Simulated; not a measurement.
# VS2 (model structure) sheet: optical absorption, part 2 of 2

Wanted: the polarisability per area and the absorbance of a VS2 (model structure) sheet. The cell was made here by substitution or stacking, whether or not such a phase is known.

DFT, PBE, plane-wave PAW, default files, scalar-relativistic, independent-particle optical response without local fields.

So far: The structure; Relaxation.

## 3. Ground state and bands

The self-consistent density comes first; it also tells whether there is a gap, which decides the occupations and the need for a Drude term.

This step: DFT, PBE, plane-wave PAW, default files, scalar-relativistic, ground state.

The cell differs from the one that the last finished run ended in (c 29.753 → 17.980 Å).

File input.yaml:

```yaml
crystal:
  lattice:
    - [3.1798924915, -2.9e-09, 0.0]
    - [1.5899462483, 2.7538676775, 0.0]
    - [0.0, 0.0, 17.98]
  atoms:
    - { symbol: V, position: [0.6666666667, 0.6666666667, 0.5000007669], spin: 2.0 }
    - { symbol: S, position: [0.0, 0.0, 0.582803947] }
    - { symbol: S, position: [0.0, 0.0, 0.417196053] }
magnetization:
  spin_polarized: true
kpoints:
  mp_grid: { grid: [10, 10, 1] }
  band_path:
    path:
      - [0.0, 0.0, 0.0]
      - [0.0, -0.5, 0.0]
      - [0.33333333, -0.33333333, 0.0]
      - [0.0, 0.0, 0.0]
    npoints: 20
scf:
  occupations: { method: fermi_dirac, width: 0.05 }
  n_extra_bands: 8
hamiltonian:
  xc: pbe
  pseudopotentials: { kind: paw }
output:
  forces: true
  stress: true
  populations: true
  write_bands: true
```

Started as:

```
$ dft run input.yaml --threads 4 --pin off --max-ram 8192MiB --backend cpu --events-out ev --progress --plain --runs-dir out
```

Numbers of over 12 decimals in the logs are rounded to 6 here.

The log of the run:

```text
Warning: the atoms were moved onto the symmetric positions of the space group found under crystal.symmetry.tolerance 1.0e-5 (fractional; no operation is sought that the atoms, as they stand in a round, miss by more than twice it, and no atom is moved by as much as it), and the run uses the moved positions. Before a round's move an operation carried an atom to 1.84e-5 Å from where it should land, the largest such dist [...]
[...]
Crystal: 3 atoms, lattice volume = 157.451 Å³
Basis set: ecut = 420 eV, 3073 PW (Γ), exchange–correlation on 48×48×250 points (8 copies of the dense FFT grid, shifted against one another)
Bands: 21, of which v1, the nominal top of the filled ones, is band 13 counted from 1 (12 counted from 0)
Symmetry: 12 space group operations
[...]
k-points: 14 of 100 (time reversal used)
[...]
Starting moments: Σ|m| = 2 μB on 1 of 3 sites
[...]
SCF iter   1: F=—  HF=-4720.629245 eV  |F-HF|=—  |Δ(HF+E_count)|=         —  Δρ=4.85e-2 (↑4.85e-2 ↓2.07e-2)  dr2=3.05e0  dr2_m=1.39e0  M=0.577 μB ∫|m|=0.695 μB  β_m=0.30  ethr=3.10e-3  ⟨swp⟩=9.9  Hψ=4001  notcnv=0
[...]
SCF iter  10: F=-4719.187688 eV  HF=-4719.187688 eV  |F-HF|=2.95e-9  |Δ(HF+E_count)|=   2.27e-8  Δρ=7.59e-7 (↑7.59e-7 ↓6.12e-7)  dr2=3.22e-10  dr2_m=5.71e-10  M=0.930 μB ∫|m|=1.118 μB  ethr=1.48e-11  ⟨swp⟩=11.0  Hψ=3510  notcnv=0
SCF 1 converged in 10 iterations: F = -4719.187688 eV  dr2 = 3.22e-10
[...]
NSCF: frozen V_eff on 61 k-points
SCF converged after 10 iterations
Magnetization: 0.9296 μB (12.9648 up, 12.0352 down)
Absolute magnetization: 1.1183 μB (∫|ρ↑−ρ↓|, with the PAW one-centre terms)
[...]
Per-site moments (μB) at R_I (Å): [(0.776689, 0.975032), (-0.030064, 0.975032), (-0.030064, 0.975032)]
Free energy (F): -4719.187688 eV
[...]
Internal energy: -4719.180042 eV  (E = F + TS)
E sigma→0 (E₀):  -4719.183865 eV
Entropy (-TS):   -0.007646 eV (-2.549 meV/atom)
Fermi energy:    -1.105038 eV
[...]
--- Forces (eV/Å), atoms counted from 1 ---
  atom   1  V     -0.00000000    -0.00000000    -0.00000000
  atom   2  S     -0.00000000     0.00000000    -0.00034387
  atom   3  S     -0.00000000     0.00000000     0.00034387
  max |Σ_I F_I| component: 1.39e-16 eV/Å
--- Stress (GPa, compression-positive) ---
       -0.000504       0.000000      -0.000000
        0.000000      -0.000504       0.000000
       -0.000000       0.000000      -0.000729
  P = ⅓ Tr σ = -0.0006 GPa (-0.006 kbar)
--- Band table (eV; the first three rows and the last of 28) ---
  k-point 0 ↑: bands = [... 9 lower, -2.5778, -2.2184, -2.2184, -1.0525, 1.3988, 1.3988, 1.5395, 1.5395, ... 4 higher]
  k-point 1 ↑: bands = [... 9 lower, -2.9589, -2.4032, -2.0412, -1.1248, 1.1382, 1.1532, 1.3476, 1.5432, ... 4 higher]
  k-point 2 ↑: bands = [... 9 lower, -2.9321, -2.8163, -2.1083, -1.4152, 0.6255, 0.9104, 1.0042, 1.8373, ... 4 higher]
  k-point 13 ↓: bands = [... 9 lower, -4.3572, -4.0664, -2.4650, -0.4361, 0.8443, 1.6331, 1.7085, 2.7263, ... 4 higher]
--- Löwdin populations: 3 sites ---
  site symbol       q [e]    m [muB]
     0      V     12.3288     1.0185
     1      S      6.2290    -0.0571
     2      S      6.2290    -0.0571
  spilling = 0.008531 (of n_electrons = 25.000000)
```

Run time: 6.4 s. Hardware: 4 threads of Intel Xeon Platinum 8175M at 2.50GHz (Skylake/Cascade Lake), shared host; peak memory 0.59 GiB; 24 s of CPU time.

In the SCF lines HF is the Harris–Foulkes energy and dr2 the Hartree energy of the density residual, in eV; the loop may stop once dr2 is under the threshold and the program's other checks hold. Hψ counts applications of the Hamiltonian.

This step gave:

```
free energy            : -4719.1877 eV
Fermi energy           : -1.105 eV
magnetization          : 0.9296 μB
absolute magnetization : 1.118 μB
site moments           : 0.7767, -0.03006, -0.03006 μB
electrons              : 25
symmetry operations    : 12
gap on the path        : 0 eV
```

There are states at the Fermi level within the smearing, so the occupations stay smeared and the carriers get a Drude term.

Both spins together. Electronic bands along the path, in eV, zero at the Fermi level; # counts the bands kept:

```csv
point,#12,#13,#14,#15,#16,#17,#18,#19
Γ,-1.11,-0.86,-0.86,0.05,0.99,2.50,2.50,2.65
halfway,-1.35,-1.12,-1.10,-0.52,0.36,1.59,1.78,2.25
M,-1.29,-1.08,-1.02,-0.71,0.07,1.14,1.42,2.00
halfway,-2.38,-1.43,-1.30,-0.34,0.45,1.04,1.71,2.09
K,-2.99,-1.55,-1.39,-0.08,0.75,0.76,1.87,2.11
halfway,-1.69,-0.92,-0.87,-0.58,0.30,1.46,1.59,2.06
Γ,-1.11,-0.86,-0.86,0.05,0.99,2.50,2.50,2.65
```

## 4. Spectrum

The spectrum is a sum over vertical transitions between filled and empty bands at the fixed density, so many empty bands are needed.

This step: DFT, PBE, plane-wave PAW, default files, scalar-relativistic, independent-particle optical response without local fields.

input.yaml, the sections that differ from step 3:

```yaml
kpoints:
  mp_grid: { grid: [13, 13, 1] }
scf:
  occupations: { method: fermi_dirac, width: 0.05 }
output:
  optics:
    e_range: [0, 15]
    de: 0.05
    sigma: 0.15
    drude_damping: 0.05
    nscf_kmesh: { grid: [24, 24, 1] }
    bands: { spectra_wanted_up_to: 15 }
# crystal, magnetization, hamiltonian: as in step 3
```

The log of the run:

```text
[...]
Crystal: 3 atoms, lattice volume = 157.451 Å³
Basis set: ecut = 420 eV, 3073 PW (Γ)
Bands: 18, of which v1, the nominal top of the filled ones, is band 13 counted from 1 (12 counted from 0)
Symmetry: 12 space group operations
[...]
k-points: 21 of 169 (time reversal used)
[...]
Starting moments: Σ|m| = 2 μB on 1 of 3 sites
[...]
SCF iter   1: F=—  HF=-4720.593826 eV  |F-HF|=—  |Δ(HF+E_count)|=         —  Δρ=4.73e-2 (↑4.73e-2 ↓2.03e-2)  dr2=2.99e0  dr2_m=1.31e0  M=0.604 μB ∫|m|=0.731 μB  β_m=0.30  ethr=3.10e-3  ⟨swp⟩=9.3  Hψ=5218  notcnv=0
[...]
SCF iter  14: F=-4719.187697 eV  HF=-4719.187697 eV  |F-HF|=3.64e-12  |Δ(HF+E_count)|=  2.73e-12  Δρ=7.95e-9 (↑7.95e-9 ↓6.53e-9)  dr2=2.08e-13  dr2_m=4.14e-14  M=0.935 μB ∫|m|=1.124 μB  ethr=1.00e-12  ⟨swp⟩=9.6  Hψ=2997  notcnv=0
SCF 1 converged in 14 iterations: F = -4719.187697 eV  dr2 = 2.08e-13
[...]
WARN: output.optics: on 11 of the rows wanted, those up to 15.000 eV, the energy-loss function is not bounded in the bands left out, and is left empty along some axis. In full: what the bands over the 51 summed would add to eps1, eps2 and the energy-loss function is held between a lower and an upper bound (8 Lanczos steps). eps1, eps2 and their loss function (loss_summed_bands) are given on every row as the summed ba [...]
SCF converged after 14 iterations
Magnetization: 0.9349 μB (12.9674 up, 12.0326 down)
Absolute magnetization: 1.1240 μB (∫|ρ↑−ρ↓|, with the PAW one-centre terms)
[...]
Per-site moments (μB) at R_I (Å): [(0.780207, 0.975032), (-0.030021, 0.975032), (-0.030021, 0.975032)]
Free energy (F): -4719.187697 eV
[...]
Internal energy: -4719.180155 eV  (E = F + TS)
E sigma→0 (E₀):  -4719.183926 eV
Entropy (-TS):   -0.007542 eV (-2.514 meV/atom)
Fermi energy:    -1.101959 eV
[...]
--- Band table (eV; the first three rows and the last of 42) ---
  k-point 0 ↑: bands = [... 9 lower, -2.5786, -2.2192, -2.2192, -1.0550, 1.3982, 1.3982, 1.5383, 1.5383, ... 1 higher]
  k-point 1 ↑: bands = [... 9 lower, -2.8340, -2.3323, -2.0789, -1.0955, 1.2233, 1.2882, 1.4211, 1.4875, ... 1 higher]
  k-point 2 ↑: bands = [... 9 lower, -3.0671, -2.6137, -2.0337, -1.2521, 0.8336, 0.9961, 1.1253, 1.6973, ... 1 higher]
  k-point 20 ↓: bands = [... 9 lower, -4.3539, -4.0791, -2.4775, -0.4049, 0.8185, 1.6294, 1.7485, 2.7362, ... 1 higher]
```

Elapsed: 53 s, on 4 threads; peak memory 2.2 GiB.

This step gave:

* magnetization: 0.9349 μB
* absolute magnetization: 1.124 μB
* site moments: 0.7802, -0.03002, -0.03002 μB
* strongest absorbance peak: 3.786 eV
* peak absorbance: 21.05 %
* bands summed: 51
* spectra valid up to: 20.89 eV
* program's estimate of the k-sum error in Im epsilon: 0.09 %
* electrons in the f-sum: 16.93

The absorbance of the free sheet, E ∥ x or y has structure finer than the step of the table below, so its rows give means over 0.5 eV, whole bins alone (the curve runs from 0.3 to 15 eV). Peaks (eV: height): 2.10: 12.8, 3.80: 21.0, 5.45: 13.6, 10.00: 20.2, 12.65: 14.0.

Absorbance of the free sheet, E ∥ x or y against photon energy; means over each step:

```csv
photon energy (eV),"absorbance of the free sheet, E ∥ x or y (%)"
1.0,2.91
1.5,5.14
2.0,10.2
2.5,4.84
3.0,10.3
3.5,17.5
4.0,17.9
4.5,11.9
5.0,11.2
5.5,13.0
6.0,6.68
6.5,4.01
7.0,2.79
7.5,2.48
8.0,2.55
8.5,2.68
9.0,8.35
9.5,14.4
10.0,19.2
10.5,15.0
11.0,13.4
11.5,11.8
12.0,9.60
12.5,12.5
13.0,9.86
13.5,7.64
14.0,8.25
14.5,6.92
```

The Im polarisability per area, E ∥ x or y has structure finer than the step of the table below, so its rows give means over 0.5 eV, whole bins alone (the curve runs from 0.3 to 15 eV). Peaks (eV: height): 1.20: 7.15, 2.05: 11.1, 3.75: 11.3, 10.00: 4.04.

Table of Im polarisability per area, E ∥ x or y by photon energy; means over each step:

photon energy (eV), Im polarisability per area, E ∥ x or y (Å) and a bar:
```
      1.0        4.5 #############
      1.5        5.7 #################
      2.0        8.9 ###########################
      2.5        3.3 #########
      3.0        6.1 ##################
      3.5        9.7 ##############################
      4.0        8.8 ###########################
      4.5        4.7 ##############
      5.0        4.0 ###########
      5.5        4.3 ############
      6.0        1.9 #####
      6.5        1.0 ##
      7.0        0.6 
      7.5        0.5 
      8.0        0.5 
      8.5        0.5 
      9.0        1.6 ####
      9.5        2.8 ########
     10.0        3.8 ###########
     10.5        2.7 #######
     11.0        2.2 ######
     11.5        1.8 ####
     12.0        1.4 ###
     12.5        1.8 ####
     13.0        1.3 ###
     13.5        1.0 #
     14.0        1.0 ##
     14.5        0.8 #
```

Table of Re polarisability per area, E ∥ x or y by photon energy:

photon energy (eV), Re polarisability per area, E ∥ x or y (Å) and a bar from the least value:
```
      0.5        7.4 #####################
      1.0       11.6 ##############################
      1.5        7.0 #####################
      2.0        7.0 #####################
      2.5        1.6 #########
      3.0        7.2 #####################
      3.5        4.7 ################
      4.0       -3.0 
      4.5       -2.0 ##
      5.0       -1.7 ###
      5.5       -2.2 ##
      6.0       -2.9 
      6.5       -1.8 ##
      7.0       -1.0 ####
      7.5       -0.3 #####
      8.0        0.1 ######
      8.5        0.9 ########
      9.0        1.8 ##########
      9.5        1.6 #########
     10.0        0.0 ######
     10.5       -1.0 ####
     11.0       -1.3 ####
     11.5       -1.2 ####
     12.0       -1.0 ####
     12.5       -0.8 #####
     13.0       -1.6 ###
     13.5       -1.2 ####
     14.0       -1.2 ####
     14.5       -1.2 ####
     15.0       -1.1 ####
```

## 5. What came out

```yaml
gap_on_the_path: 0 eV
strongest_absorbance_peak: 3.79 eV
peak_absorbance: 21.0 %
```

At this level (PBE, independent particles) the VS2 sheet is metallic or nearly so and absorbs 10.1 % of green light at normal incidence. In the base run the highest peak of the absorbance, the carriers’ rise at the lowest energies apart, is 21.0 % of normally incident light, at 3.79 eV (E ∥ x, up to 15 eV). The carriers' damping of 0.05 eV is typed, not computed; it shapes the response at the lowest energies. The magnetic state comes from one start and need not be the lowest. In the base run the cell is 18.0 Å high, and the in-plane polarisability is (ε − 1) times that height over 4π; a run in another cell uses its own height. Bands touch or overlap by little at this level, so the carriers are few and their weight hangs on smearing, mesh and functional. The Fermi-Dirac width of 0.05 eV acts as an electron temperature of 580 K in the carriers' term.

[Logs are printed without paths, hosts, clocks, repeated set-up lines and the standing remarks that a program may print on its own settings, such as how far it seeks lower states.]

[Hosts, paths, dates, database ids (printed as entryN), source tags and the programs' standing remarks are cut or masked in the printed files.]
